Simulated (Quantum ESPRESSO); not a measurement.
# Monolayer H-MoTe2, strain +2 %: surface electronic structure, part 2 of 5

How far below the vacuum do the levels of monolayer H-MoTe2, strain +2 % lie, and where along the normal do they sit? Spin–orbit coupling is left out of the bands unless a step names it.

Quantum ESPRESSO 7.5; DFT, PBEsol, plane waves, ultrasoft GBRV pseudopotentials, scalar-relativistic.

So far: Starting point; Projected DOS and spectra.

### 3. Relaxation

System of this step: Te2Mo. The cell holds 3 atoms: 2 Te and 1 Mo. Cell: a = 3.589 Å, b = 3.589 Å, c = 18.605 Å, α = 90.0°, β = 90.0°, γ = 120.0°. It derives from Te2Mo. How the cell was made: sheets cut from a layered crystal; 1 sheet; biaxial strain (%): 2. Regions: L1, 1 atom (1 Te); L2, 1 atom (1 Mo); L3, 1 atom (1 Te). Vacuum lies along c.

The cut or typed positions aren't at rest, and spectra shift with geometry, so the relaxation comes first. A dispersion term is on.

Input file relax.in:

```
&control
  calculation = 'relax'
  prefix = 'pes'
  outdir = './tmp'
  pseudo_dir = './pp'
  tprnfor = .true.
  nstep = 45
  forc_conv_thr = 0.00117
/
&system
  ibrav = 0
  nat = 3
  ntyp = 2
  ecutwfc = 40.0
  ecutrho = 200.0
  occupations = 'smearing'
  nbnd = 21
  smearing = 'fd'
  degauss = 0.00147
  vdw_corr = 'dft-d3'
  dftd3_version = 4
/
&electrons
  conv_thr = 1.8e-08
  mixing_beta = 0.3
  electron_maxstep = 120
  mixing_mode = 'local-TF'
/
&ions
/
ATOMIC_SPECIES
Te 127.6000 te_pbesol_v1.uspp.F.UPF
Mo 95.9500 mo_pbesol_v1.uspp.F.UPF
CELL_PARAMETERS angstrom
 3.588564000 0.000000000 0.000000000
 -1.794282000 3.107787587 0.000000000
 0.000000000 0.000000000 18.605188800
ATOMIC_POSITIONS crystal
Te 0.666666667 0.333333333 0.596886649
Mo 0.333333333 0.666666667 0.500000000
Te 0.666666667 0.333333333 0.403113351
K_POINTS automatic
6 6 1 0 0 0
```

Command:

```console
> OMP_NUM_THREADS=1 mpirun -n 4 pw.x -nk 4 -in relax.in > relax.out
```

Output:

```text
[banner, memory and clock lines left out]
Program PWSCF v.7.5 starts

          URL

     Message from routine setup:
     using ibrav=0 with symmetry is DISCOURAGED, use correct ibrav instead

     G-vector sticks info

     bravais-lattice index     =            0
     lattice parameter (alat)  =       6.7814  a.u.
     unit-cell volume          =    1400.2407 (a.u.)^3
     number of atoms/cell      =            3
     number of atomic types    =            2
     number of electrons       =        26.00
     number of Kohn-Sham states=           21
     kinetic-energy cutoff     =      40.0000  Ry
     charge density cutoff     =     200.0000  Ry
     scf convergence threshold =      1.8E-08
     mixing beta               =       0.3000
     number of iterations used =            8  local-TF  mixing
     energy convergence thresh.=      1.0E-04
     force convergence thresh. =      1.2E-03
     Exchange-correlation= SLA  PW   PSX  PSC
                           (   1   4  10   8   0   0   0)
     nstep                     =           45

     celldm(1)=   6.781403  celldm(2)=   0.000000  celldm(3)=   0.000000
     celldm(4)=   0.000000  celldm(5)=   0.000000  celldm(6)=   0.000000

     crystal axes: (cart. coord. in units of alat)
               a(1) = (   1.000000   0.000000   0.000000 )
               a(2) = (  -0.500000   0.866025   0.000000 )
               a(3) = (   0.000000   0.000000   5.184578 )

     reciprocal axes: (cart. coord. in units 2 pi/alat)
               b(1) = (  1.000000  0.577350 -0.000000 )
               b(2) = (  0.000000  1.154701  0.000000 )
               b(3) = (  0.000000 -0.000000  0.192880 )

     PseudoPot. # 1 for Te read from file:
     ./pp/te_pbesol_v1.uspp.F.UPF
     Pseudo is Ultrasoft + core correction, Zval =  6.0
     Generated by new atomic code, or converted to UPF format
     Using radial grid of  891 points,  5 beta functions with:
                l(1) =   0
                l(2) =   0
                l(3) =   1
                l(4) =   1
                l(5) =   2
     Q(r) pseudized with  6 coefficients,  rinner =    1.800   1.800   1.800
                                                       1.800   1.800

     PseudoPot. # 2 for Mo read from file:
     ./pp/mo_pbesol_v1.uspp.F.UPF
     Pseudo is Ultrasoft + core correction, Zval = 14.0
     Generated by new atomic code, or converted to UPF format
     Using radial grid of  889 points,  6 beta functions with:
                l(1) =   0
                l(2) =   0
                l(3) =   1
                l(4) =   1
                l(5) =   2
                l(6) =   2
     Q(r) pseudized with  6 coefficients,  rinner =    1.000   1.000   1.000
                                                       1.000   1.000

     atomic species   valence    mass     pseudopotential
     Te                6.00   127.60000     Te( 1.00)
     Mo               14.00    95.95000     Mo( 1.00)

     12 Sym. Ops. (no inversion) found

   Cartesian axes

     site n.     atom                  positions (alat units)
         1        Te     tau(   1) = (   0.5000000   0.2886751   3.0946052  )
         2        Mo     tau(   2) = (  -0.0000000   0.5773503   2.5922888  )
         3        Te     tau(   3) = (   0.5000000   0.2886751   2.0899725  )

     DFT-D3 Dispersion Correction (3-body terms):
       Reference C6 values for interpolation:

         atom   Coordination number   C6
         Mo         0.000          1691.79
         Mo         1.942          1004.01
         Mo        11.056           674.22
         Te         0.000           851.07
         Te         0.981           850.20
         Te         1.964           837.16

       Values used:

         atom   Coordination number  R0_AB[au]  C6      C8
         Te         4.356            3.676    837.16  84978.05
         Mo         7.189            3.547    674.22  77634.20
         Te         4.356            3.676    837.16  84978.05

         Molecular C6 ( Ry / a.u.^6 ) =      7025.83

     number of k points=     7  Fermi-Dirac smearing, width (Ry)=  0.0015
                       cart. coord. in units 2pi/alat
        k(    1) = (   0.0000000   0.0000000   0.0000000), wk =   0.0555556
        k(    2) = (   0.0000000   0.1924501   0.0000000), wk =   0.3333333
        k(    3) = (   0.0000000   0.3849002   0.0000000), wk =   0.3333333
        k(    4) = (   0.0000000  -0.5773503   0.0000000), wk =   0.1666667
        k(    5) = (   0.1666667   0.2886751   0.0000000), wk =   0.3333333
        k(    6) = (   0.1666667   0.4811252   0.0000000), wk =   0.6666667
        k(    7) = (   0.3333333   0.5773503   0.0000000), wk =   0.1111111

     Dense  grid:    66879 G-vectors     FFT dimensions: (  32,  32, 160)

     Smooth grid:    47943 G-vectors     FFT dimensions: (  27,  27, 144)

     Initial potential from superposition of free atoms

     starting charge      25.9986, renormalised to      26.0000

     negative rho (up, down):  2.317E-03 0.000E+00
     Starting wfcs are   21 randomized atomic wfcs

     per-process dynamical memory:    52.8 Mb

     Self-consistent Calculation

     iteration #  1     ecut=    40.00 Ry     beta= 0.30
     Davidson diagonalization with overlap
     ethr =  1.00E-02,  avg # of iterations =  6.6

     negative rho (up, down):  1.156E-03 0.000E+00

     total energy              =    -192.34424249 Ry
     estimated scf accuracy    <       0.52452687 Ry

     iteration #  2     ecut=    40.00 Ry     beta= 0.30
     Davidson diagonalization with overlap
     ethr =  2.02E-03,  avg # of iterations =  1.1

     negative rho (up, down):  3.305E-04 0.000E+00

     total energy              =    -192.32502076 Ry
     estimated scf accuracy    <       0.19300761 Ry

     iteration #  3     ecut=    40.00 Ry     beta= 0.30
     Davidson diagonalization with overlap
     ethr =  7.42E-04,  avg # of iterations =  3.7

     negative rho (up, down):  6.679E-05 0.000E+00

     total energy              =    -192.32565701 Ry
     estimated scf accuracy    <       0.03495894 Ry

     iteration #  4     ecut=    40.00 Ry     beta= 0.30
     Davidson diagonalization with overlap
     ethr =  1.34E-04,  avg # of iterations =  4.1

     negative rho (up, down):  1.643E-05 0.000E+00

     total energy              =    -192.32553082 Ry
     estimated scf accuracy    <       0.00798143 Ry

     iteration #  5     ecut=    40.00 Ry     beta= 0.30
     Davidson diagonalization with overlap
     ethr =  3.07E-05,  avg # of iterations =  5.0

     negative rho (up, down):  2.585E-05 0.000E+00

     total energy              =    -192.32579729 Ry
[...]
total energy              =    -192.32731619 Ry
     estimated scf accuracy    <          9.2E-09 Ry

     iteration # 10     ecut=    40.00 Ry     beta= 0.30
     Davidson diagonalization with overlap
     ethr =  3.53E-11,  avg # of iterations =  1.3

[...]
total energy              =    -192.32731620 Ry
     estimated scf accuracy    <          1.1E-09 Ry

     iteration # 11     ecut=    40.00 Ry     beta= 0.30
     Davidson diagonalization with overlap
     ethr =  4.04E-12,  avg # of iterations =  2.1

[...]
End of self-consistent calculation

[...]
k = 0.0000-0.5774 0.0000 (  6006 PWs)   bands (ev):

[...]
k = 0.1667 0.4811 0.0000 (  5989 PWs)   bands (ev):

[...]
k = 0.3333 0.5774 0.0000 (  6003 PWs)   bands (ev):

[...]
4.3411   5.3177   5.5220   7.7388   8.6916

     the Fermi energy is     0.7574 ev

!    total energy              =    -192.32731620 Ry
     estimated scf accuracy    <          3.2E-10 Ry
     smearing contrib. (-TS)   =      -0.00000000 Ry
     internal energy E=F+TS    =    -192.32731620 Ry

     The total energy is F=E-TS. E is the sum of the following terms:
     one-electron contribution =    -756.79205542 Ry
     hartree contribution      =     379.77204162 Ry
     xc contribution           =     -47.96651776 Ry
     ewald contribution        =     232.73141458 Ry
     DFT-D3 Dispersion         =      -0.07219921 Ry

     convergence has been achieved in  11 iterations

     negative rho (up, down):  2.337E-03 0.000E+00

     Forces acting on atoms (cartesian axes, Ry/au):

     atom    1 type  1   force =     0.00000000    0.00000000    0.00026469
     atom    2 type  2   force =     0.00000000    0.00000000    0.00000000
     atom    3 type  1   force =     0.00000000    0.00000000   -0.00026469

     Total force =     0.000374     Total SCF correction =     0.000040
     SCF correction compared to forces is large: reduce conv_thr to get better values
     Energy error            =      1.9E-04 Ry
     Gradient error          =      2.6E-04 Ry/Bohr

     number of scf cycles    =   4
     number of bfgs steps    =   3

     energy             old  =    -192.3271286145 Ry
     energy             new  =    -192.3273161962 Ry

     CASE: energy            _new < energy            _old

     new trust radius        =       0.0009116855 bohr
     new conv_thr            =       0.0000000002 Ry

ATOMIC_POSITIONS (crystal)
Te               0.6666666670        0.3333333330        0.5951139911
Mo               0.3333333330        0.6666666670        0.5000000000
Te               0.6666666670        0.3333333330        0.4048860089

     XML data file
     NEW-OLD atomic charge density approx. for the potential

     negative rho (up, down):  2.336E-03 0.000E+00

     per-process dynamical memory:    78.9 Mb

     Self-consistent Calculation

     iteration #  1     ecut=    40.00 Ry     beta= 0.30
     Davidson diagonalization with overlap
     ethr =  1.00E-06,  avg # of iterations =  2.0

     Threshold (ethr) on eigenvalues was too large:
     Diagonalizing with lowered threshold

     Davidson diagonalization with overlap
     ethr =  5.06E-10,  avg # of iterations =  4.0

     negative rho (up, down):  2.336E-03 0.000E+00

     total energy              =    -192.32731644 Ry
     estimated scf accuracy    <       0.00000015 Ry

     iteration #  2     ecut=    40.00 Ry     beta= 0.30
     Davidson diagonalization with overlap
     ethr =  5.63E-10,  avg # of iterations =  1.0

     negative rho (up, down):  2.336E-03 0.000E+00

     total energy              =    -192.32731643 Ry
     estimated scf accuracy    <       0.00000004 Ry

     iteration #  3     ecut=    40.00 Ry     beta= 0.30
     Davidson diagonalization with overlap
     ethr =  1.60E-10,  avg # of iterations =  2.0

     negative rho (up, down):  2.335E-03 0.000E+00

     total energy              =    -192.32731644 Ry
     estimated scf accuracy    <          4.1E-09 Ry

     iteration #  4     ecut=    40.00 Ry     beta= 0.30
     Davidson diagonalization with overlap
     ethr =  1.57E-11,  avg # of iterations =  1.9

     negative rho (up, down):  2.335E-03 0.000E+00

     total energy              =    -192.32731644 Ry
     estimated scf accuracy    <          5.8E-10 Ry

     iteration #  5     ecut=    40.00 Ry     beta= 0.30
     Davidson diagonalization with overlap
     ethr =  2.23E-12,  avg # of iterations =  2.0

     negative rho (up, down):  2.337E-03 0.000E+00

     End of self-consistent calculation

          k = 0.0000 0.0000 0.0000 (  5927 PWs)   bands (ev):

[...]
3.5973   4.3700   4.8749   5.3420   6.3089

          k = 0.0000 0.1925 0.0000 (  5954 PWs)   bands (ev):

[...]
3.6058   4.8318   5.3130   5.8418   7.3379

          k = 0.0000 0.3849 0.0000 (  5988 PWs)   bands (ev):

[...]
3.9358   5.7010   6.0910   6.3435   6.7957

          k = 0.0000-0.5774 0.0000 (  6006 PWs)   bands (ev):

   -60.3124 -34.5000 -34.4494 -34.4179 -10.3960 -10.0122  -4.9918  -4.0717
    -3.0123  -2.0279  -1.1519  -0.3801  -0.1289   1.6641   1.9969   3.5989
     4.0130   4.1989   6.1983   6.8461   7.1080

          k = 0.1667 0.2887 0.0000 (  5969 PWs)   bands (ev):

   -60.3152 -34.4581 -34.4550 -34.4134 -11.2462 -10.5441  -3.7959  -3.0379
    -2.6440  -2.1393  -1.2262  -0.4195  -0.2697   1.7140   2.1110   2.2793
     3.8113   5.6339   6.1372   6.6086   7.3609

          k = 0.1667 0.4811 0.0000 (  5989 PWs)   bands (ev):

   -60.3124 -34.4867 -34.4494 -34.4314 -10.4321 -10.0178  -4.4816  -3.8546
    -2.9243  -2.3473  -1.7919  -1.0234  -0.0060   1.7329   2.0349   2.7268
     3.9296   5.1464   7.1115   7.1561   7.5921

          k = 0.3333 0.5774 0.0000 (  6003 PWs)   bands (ev):

   -60.3115 -34.4751 -34.4596 -34.4466 -10.1211  -9.8068  -4.1304  -3.9841
    -3.4445  -2.6312  -2.5159  -1.2817   0.3196   1.2859   2.2928   2.8000
     4.3400   5.3178   5.5207   7.7379   8.6910

     the Fermi energy is     0.7569 ev

!    total energy              =    -192.32731644 Ry
     estimated scf accuracy    <          1.5E-10 Ry
     smearing contrib. (-TS)   =      -0.00000000 Ry
     internal energy E=F+TS    =    -192.32731644 Ry

     The total energy is F=E-TS. E is the sum of the following terms:
     one-electron contribution =    -756.69698179 Ry
     hartree contribution      =     379.72475120 Ry
     xc contribution           =     -47.96583207 Ry
     ewald contribution        =     232.68293930 Ry
     DFT-D3 Dispersion         =      -0.07219309 Ry

     convergence has been achieved in   5 iterations

     negative rho (up, down):  2.337E-03 0.000E+00

     Forces acting on atoms (cartesian axes, Ry/au):

     atom    1 type  1   force =     0.00000000   -0.00000000   -0.00000350
     atom    2 type  2   force =     0.00000000    0.00000000    0.00000000
     atom    3 type  1   force =     0.00000000   -0.00000000    0.00000350

     Total force =     0.000005     Total SCF correction =     0.000011
     SCF correction compared to forces is large: reduce conv_thr to get better values
     Energy error            =      2.4E-07 Ry
     Gradient error          =      3.5E-06 Ry/Bohr

     bfgs converged in   5 scf cycles and   4 bfgs steps
     (criteria: energy <  1.0E-04 Ry, force <  1.2E-03 Ry/Bohr)

     End of BFGS Geometry Optimization

     Final energy             =    -192.3273164369 Ry

     File ./tmp/pes.bfgs deleted, as requested
Begin final coordinates

ATOMIC_POSITIONS (crystal)
Te               0.6666666670        0.3333333330        0.5951139911
Mo               0.3333333330        0.6666666670        0.5000000000
Te               0.6666666670        0.3333333330        0.4048860089
End final coordinates

     XML data file, charge density, pseudopotentials, collected wavefunctions

                                        0.00s GPU  (     350 calls)
```

Run time: 46 s. Hardware: 4 MPI ranks of Arm Neoverse V1, shared host.

The steps of the relaxation:

| step | energy less that of the first step (eV) | largest force (eV/Å) |
| --- | --- | --- |
| 1 | 0.0000 | 0.4527 |
| 2 | -0.0073 | 0.3288 |
| 3 | -0.0126 | 0.1892 |
| 4 | -0.0152 | 0.0068 |
| 5 | -0.0152 | 0.0001 |

The atoms that moved most (Å):

| atom | dx | dy | dz | length |
| --- | --- | --- | --- | --- |
| Te1 | 0.000 | 0.000 | -0.033 | 0.033 |
| Te3 | 0.000 | 0.000 | 0.033 | 0.033 |

Final coordinates:

```cif
data_structure
_symmetry_space_group_name_H-M 'P 1'
_symmetry_Int_Tables_number 1
_cell_length_a 3.5886
_cell_length_b 3.5886
_cell_length_c 18.6052
_cell_angle_alpha 90.000
_cell_angle_beta 90.000
_cell_angle_gamma 120.000
_cell_volume 207.49
loop_
_atom_site_label
_atom_site_type_symbol
_atom_site_fract_x
_atom_site_fract_y
_atom_site_fract_z
_atom_site_occupancy
Te1 Te 0.66667 0.33333 0.59511 1
Mo2 Mo 0.33333 0.66667 0.50000 1
Te3 Te 0.66667 0.33333 0.40489 1
```

A gap read on the k-mesh alone can miss the band edges.

Numbers from this step:

```yaml
free_energy: -2616.7464 eV
fermi_energy: 0.7569 eV
gap_on_the_k_mesh: 0.9663 eV
```

The relaxation ends 5.1 meV an atom lower, with a largest force of 9.0e-5 eV/Å.

[end of part 2 of 5]

[Logs are printed without paths, hosts, clocks, repeated set-up lines and the standing remarks that a program may print on its own settings, such as how far it seeks lower states.]

[Hosts, paths, dates, database ids (printed as entryN), source tags and the programs' standing remarks are cut or masked in the printed files.]

[Maps of the electrostatic potential energy from the unnamed code leave out the sawtooth potential of an applied field or a dipole correction, so their vacuum need not be flat; work functions include it.]
